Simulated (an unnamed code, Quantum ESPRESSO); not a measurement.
# LiCl (P6_3mc): third-order response, part 3 of 3

Wanted: vibrational spectra of LiCl (P6_3mc) from linear and non-linear response.

Quantum ESPRESSO 8.0 development, patched; DFT LDA, scalar-relativistic, plane waves, PseudoDojo norm-conserving pseudopotentials.

So far, highest mode moved by the LO-TO term (cm⁻¹): step 8 (the LO-TO splitting (1 0 0)) 465; step 9 (q direction 0×0×1) 450. The relaxed cell has a = 3.798, c = 6.038 Å (conventional setting).

## 10. The LO-TO splitting (1 1 1)

Input file dynmat.in:

```
&INPUT
  fildyn = 'g.dyn'
  asr    = 'crystal'
  fileig = 'dynmat.eig'
  q(1)   = 1.0
  q(2)   = 1.0
  q(3)   = 1.0
/
```

The run is started by

```bash
> dynmat.x -in dynmat.in > dynmat.out
```

What it wrote:

```text
[banners, grids, parts of the stress and lines that vanish by symmetry left out]
[banner, memory and clock lines left out]
Program DYNMAT v.8.0dev

     Reading Dynamical Matrix from file g.dyn
     ...Force constants read
     ...epsilon and Z* read
     ...Raman cross sections read
     Acoustic Sum Rule: || Z*(ASR) - Z*(orig)|| =    5.585257E-04
     Acoustic Sum Rule: ||dyn(ASR) - dyn(orig)||=    3.606723E-06

     Polarizability (A^3 units)
     multiply by 0.647456 for Clausius-Mossotti correction (not under assume_isolated = 'mt')
         9.728148   -0.000000    0.000000
        -0.000000    9.728148    0.000000
         0.000000    0.000000    9.961968

     IR activities are in (D/A)^2/amu units
     Raman activities are in A^4/amu units
     multiply Raman by 0.175728 for Clausius-Mossotti correction (not under assume_isolated = 'mt')

# mode   [cm-1]    [THz]      IR          Raman   depol.fact
    1     -0.00   -0.0000    0.0000         0.0000    0.1255
    2     -0.00   -0.0000    0.0000         0.0000    0.6018
[...]
11    392.63   11.7708    0.0000         0.0000    0.7115
   12    460.44   13.8037    7.8411         0.9878    0.7129

[end of the log left out, with the tail of the file of modes that dynmat.x writes under the same name]
```

Read from the output:

```yaml
highest_mode_moved_by_the_lo_to_term: 460.4 cm⁻¹
```

Zone-centre frequencies as printed; negative means imaginary. Modes:

| mode | frequency (cm⁻¹) |
| --- | --- |
| 1 | 0 |
| 2 | 0 |
| 3 | 0 |
| 4 | 70.18 |
| 5 | 70.18 |
| 6 | 191.4 |
| 7 | 347.9 |
| 8 | 360.7 |
| 9 | 360.7 |
| 10 | 364.1 |
| 11 | 392.6 |
| 12 | 460.4 |

The field moves 2 modes; the highest of them now lies at 460 cm⁻¹, where the highest that moved away lay at 364.

## 11. The same in the unnamed code

A second program on the same cell, potentials, cutoff and meshes tests the implementation of the phonon response, not its convergence. Its field response is summed in its own way. Its k mesh is centred on Γ.

This step: DFT LDA, scalar-relativistic, plane waves, PseudoDojo norm-conserving pseudopotentials (unnamed code).

Input file input.yaml:

```yaml
crystal:
  lattice:
    - [3.7982561188, 0.0, 0.0]
    - [-1.8991280604, 3.2893862884, 0.0]
    - [0.0, 0.0, 6.0378433537]
  atoms:
    - { symbol: Li, position: [0.6666666667, 0.3333333333, 0.8788948926] }
    - { symbol: Li, position: [0.3333333333, 0.6666666667, 0.3788948926] }
    - { symbol: Cl, position: [0.6666666667, 0.3333333333, 0.4961061074] }
    - { symbol: Cl, position: [0.3333333333, 0.6666666667, 0.9961061074] }
kpoints:
  mp_grid: { grid: [6, 6, 4] }
hamiltonian:
  xc: lda
  pseudopotentials: { kind: nc, accuracy: standard }
scf:
  occupations: { method: fixed }
output:
  eigenvalues: true
basis:
  ecutwfc: 897.976
phonons:
  method: dfpt
  dielectric: true
  rigid_motions: translations
  raman: true
```

The run is started by

```bash
> dft run input.yaml --threads 8 --pin off --max-ram 16384MiB --backend cpu --events-out ev --progress --plain --runs-dir out
```

What it wrote:

```text
Warning: basis.ecutwfc = 897.976 eV is below the records' recommended 1006.821291 eV, and the density's cutoff is lower with it unless basis.ecutrho_ratio is high enough to keep the records' density cutoff: compare with a run at a higher cutoff
Engine: dft, aarch64-unknown-linux-gnu
Pseudopotentials: kind: nc
Pseudopotential: Li, nc, valence charge 3, recommended cutoff 1006.821291 eV (normal), Li.nc.paw (PseudoDojo's, or run here from an input of PseudoDojo's; its table is named by hamiltonian.pseudopotentials.accuracy)
Pseudopotential: Cl, nc, valence charge 7, recommended cutoff 761.918815 eV (normal), Cl.nc.paw (PseudoDojo's, or run here from an input of PseudoDojo's; its table is named by hamiltonian.pseudopotentials.accuracy)
Functional definition: SPW92
  exchange = slater_x
  correlation = pw_c
Crystal: 4 atoms, lattice volume = 75.436 Å³
Basis set: ecut = 897.976 eV, 4661 PW (Γ), exchange–correlation on 80×80×120 points (8 copies of the dense FFT grid, shifted against one another)
Bands: 14, of which v1, the nominal top of the filled ones, is band 10 counted from 1 (9 counted from 0)
Symmetry: 12 space group operations
k-points: 47 of 144 (irreducible under 2 space group operations, time reversal used)
Non-local potential: Li, projectors of the file, l = 0: 2, l = 1: 2
Non-local potential: Cl, projectors of the file, l = 0: 2, l = 1: 2, l = 2: 2
Initial density: superposition of atomic densities (chi_scale 0.1, normalization cell, long waves kept (reshape's long-wave potential 0.00 eV rms))
Initial wavefunctions: pseudopotential atomic-orbital guess
Functional: x = slater, c = lda
SCF iter   1: F=—  HF=-1287.633864 eV  |F-HF|=—  |Δ(HF+E_count)|=         —  Δρ=3.73e-2  dr2=7.71e-1  ethr=3.10e-3  ⟨swp⟩=5.1  Hψ=3582  notcnv=0  defer=2
preconditioner: auto → Resta (q_TF=auto, 2.187 Å⁻¹)  ε∞=2.9  [insulator: Δε(μ)=5.823 eV  Ē_g=12.544 eV  n_scr=22 (ndim 8)  ℏωp=17.1 eV  f_vac=0.000  ε∞_Penn≈2.9]
SCF iter   2: F=—  HF=-1287.334271 eV  |F-HF|=—  |Δ(HF+E_count)|=   3.00e-1  Δρ=1.84e-2  dr2=2.60e-1  ethr=3.10e-3  ⟨swp⟩=1.9  Hψ=1104  notcnv=0  defer=88
SCF iter   3: F=—  HF=-1287.204834 eV  |F-HF|=—  |Δ(HF+E_count)|=   1.29e-1  Δρ=3.22e-3  dr2=3.75e-3  ethr=1.30e-3  ⟨swp⟩=2.5  Hψ=1263  notcnv=0  defer=93
SCF iter   4: F=—  HF=-1287.205728 eV  |F-HF|=—  |Δ(HF+E_count)|=   8.94e-4  Δρ=3.31e-4  dr2=1.29e-4  ethr=1.87e-5  ⟨swp⟩=2.4  Hψ=780  notcnv=0  defer=93
SCF iter   5: F=—  HF=-1287.205790 eV  |F-HF|=—  |Δ(HF+E_count)|=   6.21e-5  Δρ=7.09e-5  dr2=3.30e-6  ethr=6.43e-7  ⟨swp⟩=2.3  Hψ=1036  notcnv=0  defer=93
SCF iter   6: F=—  HF=-1287.205798 eV  |F-HF|=—  |Δ(HF+E_count)|=   8.39e-6  Δρ=1.60e-5  dr2=2.28e-7  ethr=1.65e-8  ⟨swp⟩=2.0  Hψ=1018  notcnv=0  defer=93
SCF iter   7: F=—  HF=-1287.205812 eV  |F-HF|=—  |Δ(HF+E_count)|=   1.40e-5  Δρ=3.53e-6  dr2=8.20e-9  ethr=1.14e-9  ⟨swp⟩=2.1  Hψ=1010  notcnv=0  defer=53
SCF iter   8: F=—  HF=-1287.205812 eV  |F-HF|=—  |Δ(HF+E_count)|=   1.17e-9  Δρ=5.02e-7  dr2=2.10e-10  ethr=4.10e-11  ⟨swp⟩=2.1  Hψ=988  notcnv=0  defer=53
SCF iter   9: F=-1287.205812 eV  HF=-1287.205812 eV  |F-HF|=2.27e-13  |Δ(HF+E_count)|=  1.07e-10  Δρ=1.17e-7  dr2=5.66e-12  ethr=1.00e-12  ⟨swp⟩=10.6  Hψ=5354  notcnv=0
SCF 1 converged in 9 iterations: F = -1287.205812 eV  dr2 = 5.66e-12
DFPT response loops at Γ: preconditioner auto → none (the input reference at scf.mixing.eps_inf says where Resta's filter doesn't serve); β = 0.50; Broyden in place of MSR1
── the response to a field inside a basis, on 6×6×4 k-points: an SCF that follows is theirs, and a resumed run solves both again ──
Bands: 11, of which v1, the nominal top of the filled ones, is band 10 counted from 1 (9 counted from 0)
k-points: 24 of 144 (irreducible under 4 space group operations, time reversal used)
Initial density: handed on by an earlier stage of this run
Initial wavefunctions: pseudopotential atomic-orbital guess (no wavefunctions were taken with the density)
Eigensolver: Dense (24 Hₖ)
SCF iter   1: F=—  HF=-1287.205673 eV  |F-HF|=—  |Δ(HF+E_count)|=         —  Δρ=2.39e-4  dr2=3.64e-6  ethr=1.00e-1
preconditioner: auto → Resta (q_TF=auto, 2.187 Å⁻¹)  ε∞=3.3  [insulator: Δε(μ)=6.249 eV  Ē_g=11.268 eV  n_scr=22 (ndim 8)  ℏωp=17.1 eV  f_vac=0.025  ε∞_Penn≈3.3]
SCF iter   2: F=—  HF=-1287.205673 eV  |F-HF|=—  |Δ(HF+E_count)|=   4.14e-7  Δρ=1.15e-4  dr2=8.22e-7  ethr=1.82e-8
SCF iter   3: F=—  HF=-1287.205673 eV  |F-HF|=—  |Δ(HF+E_count)|=   5.40e-8  Δρ=2.38e-6  dr2=1.16e-9  ethr=4.11e-9
SCF iter   4: F=-1287.205673 eV  HF=-1287.205673 eV  |F-HF|=1.82e-12  |Δ(HF+E_count)|=  6.76e-10  Δρ=2.19e-7  dr2=3.73e-11  ethr=5.80e-12
SCF 1 converged in 4 iterations: F = -1287.205673 eV  dr2 = 3.73e-11
DFPT response loops at Γ: mixed as the last ones told, above
DFPT response loops at Γ: mixed as the last ones told, above
SCF converged after 9 iterations
Free energy (F): -1287.205812 eV
Harris-Foulkes:  -1287.205812 eV  (|F-HF|=2.27e-13)
Internal energy: -1287.205812 eV  (E = F + TS)
E sigma→0 (E₀):  -1287.205812 eV
Fermi energy:    0.180523 eV
--- Per-component energies (eV) ---
  E_band       = -227.401037
  E_kinetic    = 585.260414
  E_local      = -860.263404  (includes V_loc(G=0)·N_el)
  E_nonlocal   = -121.153418
  E_hartree    = 249.876487
  E_xc         = -331.622319
  E_vxc        = -330.997607  (∫ρ·V_xc dr)
  E_ewald      = -809.303572
  E_smearing   = -0.000000  (= −TS)
  E_closure    = -0.000000  (closes the sum)
  Σ components = -1287.205812   (vs F -1287.205812, Δ=0.00e0)
--- Band table (eV; the first three rows and the last of 47) ---
  k-point 0: bands = [... 6 lower, -0.3466, 0.0613, 0.0613, 0.1805, 6.0424, 8.2653, 9.7910, 9.7910]
  k-point 1: bands = [... 6 lower, -0.2893, -0.2785, -0.0009, -0.0009, 6.4967, 8.0653, 9.8012, 9.8012]
  k-point 2: bands = [... 6 lower, -0.1475, -0.1475, -0.1475, -0.1475, 7.4037, 7.4037, 10.0221, 10.0221]
  k-point 46: bands = [... 6 lower, -1.2112, -0.8504, -0.6686, -0.3313, 7.6776, 8.2524, 9.3352, 10.0185]
--- Phonons (Γ-DFPT): 4 representative perturbations + reference, on 47 of 144 k-points (Σ response iterations 16) ---
  k mesh reduced under 2 symmetry operations, with k and −k counted as one. Each operation leaves every solved perturbation unchanged. A smaller set is not considered because the run solves the response to a homogeneous field
  ASR residual: 3.260e-5 → 0.000e0 eV/Å²; symmetrization residual: 1.377e-6 eV/Å²
  ASR residual per site (eV/Å²): 3.26e-5 3.26e-5 2.07e-5 2.07e-5
  Γ frequencies (cm⁻¹): 0.00 0.00 0.00 70.18 70.18 191.36 340.71 360.68 360.68 364.06 364.06 392.63
  ε∞ (high-frequency dielectric tensor):
        2.619393    -0.000000    -0.000000
        0.000000     2.619393    -0.000000
       -0.000000     0.000000     2.659503
  ε⁰ (static dielectric tensor: ions relaxed, cell fixed):
        4.269405    -0.000000     0.000000
       -0.000000     4.269405     0.000000
        0.000000     0.000000     4.633316
  ε⁰ − ε∞ (ionic part):
        1.650012    -0.000000     0.000000
       -0.000000     1.650012     0.000000
        0.000000     0.000000     1.973813
  softest optical mode at Γ: 70.18 cm⁻¹; the repairs (sum rule, projections) moved no ω² at Γ by more than (1.39 cm⁻¹)²
  Born effective charges Z* (e; rows j = field, columns β = displacement):
    site 0:
         0.98637   -0.00000   -0.00000
        -0.00000    0.98637   -0.00000
        -0.00000   -0.00000    1.00964
    site 1:
         0.98637   -0.00000    0.00000
        -0.00000    0.98637    0.00000
         0.00000    0.00000    1.00964
    site 2:
        -0.98637    0.00000    0.00000
         0.00000   -0.98637    0.00000
         0.00000    0.00000   -1.00964
    site 3:
        -0.98637    0.00000   -0.00000
         0.00000   -0.98637   -0.00000
        -0.00000   -0.00000   -1.00964
  Z* charge neutrality: 1.087e-3 e pre-enforcement
  solved inside a basis spanned on kpoints, on 6×6×4 k-points: ε∞ is read to err by 5.5e-3, Z* by 7.8e-3 e (field_mesh: kpoints solves on kpoints); Z* is corrected for what the basis lacks
  Raman tensors (in the event stream and the table raman_tensors.tsv): an entry may err by 9.4e-3 Å², one of the second-order susceptibility by 2.2e-2 pm/V (basis, points and sum rule); their sum over the sites missed zero by 9.116e-5 Å² ahead of its enforcement
  optical modes at Γ without the LO–TO term, one row a degenerate level:
      ω (cm⁻¹)  modes    IR ((D/Å)²/amu)  static Raman (Å⁴/amu)  depolarisation
         70.18      2             0.0000                 0.0998           0.750
        191.36      1             0.0000                 0.0000               —
        340.71      1             8.1042                 2.5199           0.698
        360.68      2             0.0000                 1.1630           0.750
        364.06      2            15.4699                 0.8777           0.750
        392.63      1             0.0000                 0.0000               —
  optical modes at Γ + LO–TO along q̂ = [1.0000, 0.0000, 0.0000]:
      ω (cm⁻¹)  modes    IR ((D/Å)²/amu)  static Raman (Å⁴/amu)  depolarisation
         70.18      2             0.0000                 0.0998           0.750
        191.36      1             0.0000                 0.0000               —
        340.71      1             8.1042                 2.5199           0.698
        360.68      2             0.0000                 1.1630           0.750
        364.06      1             7.7349                 0.4388           0.750
        392.63      1             0.0000                 0.0000               —
        464.79      1             7.7349                 0.2997           0.750
  optical modes at Γ + LO–TO along q̂ = [0.0000, 1.0000, 0.0000]:
      ω (cm⁻¹)  modes    IR ((D/Å)²/amu)  static Raman (Å⁴/amu)  depolarisation
         70.18      2             0.0000                 0.0998           0.750
        191.36      1             0.0000                 0.0000               —
        340.71      1             8.1042                 2.5199           0.698
        360.68      2             0.0000                 1.1630           0.750
        364.06      1             7.7349                 0.4388           0.750
        392.63      1             0.0000                 0.0000               —
        464.79      1             7.7349                 0.2997           0.750
  optical modes at Γ + LO–TO along q̂ = [0.0000, 0.0000, 1.0000]:
      ω (cm⁻¹)  modes    IR ((D/Å)²/amu)  static Raman (Å⁴/amu)  depolarisation
         70.18      2             0.0000                 0.0998           0.750
        191.36      1             0.0000                 0.0000               —
        360.68      2             0.0000                 1.1630           0.750
        364.06      2            15.4699                 0.8777           0.750
        392.63      1             0.0000                 0.0000               —
        449.71      1             8.1042                 1.4530           0.720
```

It took 47 s on 8 threads; peak memory 2.1 GiB; 5.8 min of CPU time.

This step gave:

| Quantity | Value |
| --- | --- |
| sum-rule residual before enforcement | 3.26e-5 eV/Å² |
| miss of the charge sum rule | 0.001087 e |
| estimated error of the dielectric tensor | 0.005502 |
| estimated error of the Born charges | 0.007806 e |
| mean high-frequency dielectric constant | 2.633 |
| largest Born charge in size (third of the trace) | 0.9941 e |
| mean static dielectric constant | 4.391 |
| highest mode moved by the LO-TO term | 464.8 cm⁻¹ |

Transverse modes. Lines of the infrared spectrum (strongest = 100):

| position (cm⁻¹) | label | IR intensity ((D/Å)²/amu), degenerate modes summed, relative |
| --- | --- | --- |
| 70 | E2 | 0.0 |
| 191 | B1 | 0.0 |
| 341 | A1 | 52 |
| 361 | E2 | 0.0 |
| 364 | E1 | 100 |
| 393 | B1 | 0.0 |

Activity x (w_L - w)^4 (n + 1)/w, 532 nm, 300 K. Lines of the Raman spectrum (strongest = 100):

| position (cm⁻¹) | label | Stokes intensity, strongest 100 |
| --- | --- | --- |
| 70 | E2 | 57 |
| 191 | B1 | 0.0 |
| 341 | A1 | 100 |
| 361 | E2 | 42 |
| 364 | E1 | 32 |
| 393 | B1 | 0.0 |

## 12. Side by side: QE PseudoDojo and the unnamed code, PseudoDojo

Numbers from this step:

* root-mean-square difference: 0.01 cm⁻¹
* largest difference: 0.04 cm⁻¹

Frequencies side by side, by row:

| q (reciprocal lattice) | mode | QE PseudoDojo (cm⁻¹) | unnamed code, PseudoDojo (cm⁻¹) |
| --- | --- | --- | --- |
| 0 0 0 | 1 | 0 | 0 |
| 0 0 0 | 2 | 0 | 0 |
| 0 0 0 | 3 | 0 | 0 |
| 0 0 0 | 4 | 70.18 | 70.18 |
| 0 0 0 | 5 | 70.18 | 70.18 |
| 0 0 0 | 6 | 191.4 | 191.4 |
| 0 0 0 | 7 | 340.7 | 340.7 |
| 0 0 0 | 8 | 360.7 | 360.7 |
| 0 0 0 | 9 | 360.7 | 360.7 |
| 0 0 0 | 10 | 364.1 | 364.1 |
| 0 0 0 | 11 | 364.1 | 364.1 |
| 0 0 0 | 12 | 392.6 | 392.6 |

The two runs side by side. Further quantities:

| quantity | QE PseudoDojo | unnamed code, PseudoDojo |
| --- | --- | --- |
| mean ε∞ | 2.633 | 2.633 |
| largest Born charge in size (e; the first before, the second after the charge sum rule) | 0.995 | 0.994 |
| summed IR intensity ((D/Å)²/amu) | 23.6 | 23.57 |
| summed Raman activity (Å⁴/amu) | 4.64 | 4.66 |

At the zone centre the largest difference (acoustic modes at Γ apart) is 0.01 % of the highest mode.

## 13. Outcome

| Item | Value |
| --- | --- |
| space group after relaxation | P6_3mc |
| volume per atom | 18.9 Å³ |
| gap on the k-mesh | 5.86 eV |
| highest optical zone-centre mode (no LO-TO term) | 392.6 cm⁻¹ |
| lowest optical zone-centre mode | 70.2 cm⁻¹ |
| highest mode moved by the LO-TO term | 464.9 cm⁻¹ |
| mean high-frequency dielectric constant | 2.63 |
| largest Born charge in size (third of the trace) | 0.995 e |
| mean static dielectric constant | 4.39 |
| imaginary optical modes at the zone centre (no q mesh in this session) | none |
| largest difference from the unnamed code, PseudoDojo | 0.04 cm⁻¹ |

The largest Raman activity of LiCl (P6_3mc) lies at 341 cm⁻¹ and the strongest infrared line at 364 cm⁻¹ (transverse modes). At the LDA level the optical modes of LiCl (P6_3mc) at the zone centre (no LO-TO term) run from 70 to 393 cm⁻¹. Along the directions run, the highest mode that the macroscopic field moves lies at 465 cm⁻¹. Lattice motion raises the mean dielectric constant from 2.634 to 4.393. The Born charge of Cl is -0.9945 e against a formal charge of -1, close to the ionic value. Of the 9 optical modes, 4 are Raman active alone, 2 are silent and 3 are both infrared and Raman active. QE PseudoDojo and the unnamed code, PseudoDojo agree to 0.04 cm⁻¹ (0.01 % of the highest mode compared) on all solved modes but the acoustic ones at Γ, without the LO-TO term. These are harmonic frequencies at zero temperature: anharmonic shifts and linewidths and thermal expansion are left out. The relaxation ran at 66 Ry, under the 74 Ry recommended for these files; the stress of so short a basis can leave the cell about one per cent too small. The unnamed code warns that the cutoff lies 11 % under the one recommended for these files; agreement at one cutoff is not convergence. The build is a development version in which the Raman tensors of release 7.5 are mended; dynmat.x leaves out the electro-optic term of LO lines. The structure comes from a database and need not be the phase that is stable at ambient conditions.

[Host names and launcher messages were left out of these logs when they were recorded.]

[Logs are printed without paths, hosts, clocks, repeated set-up lines and the standing remarks that a program may print on its own settings, such as how far it seeks lower states.]

[Hosts, paths, dates, database ids (printed as entryN), source tags and the programs' standing remarks are cut or masked in the printed files.]
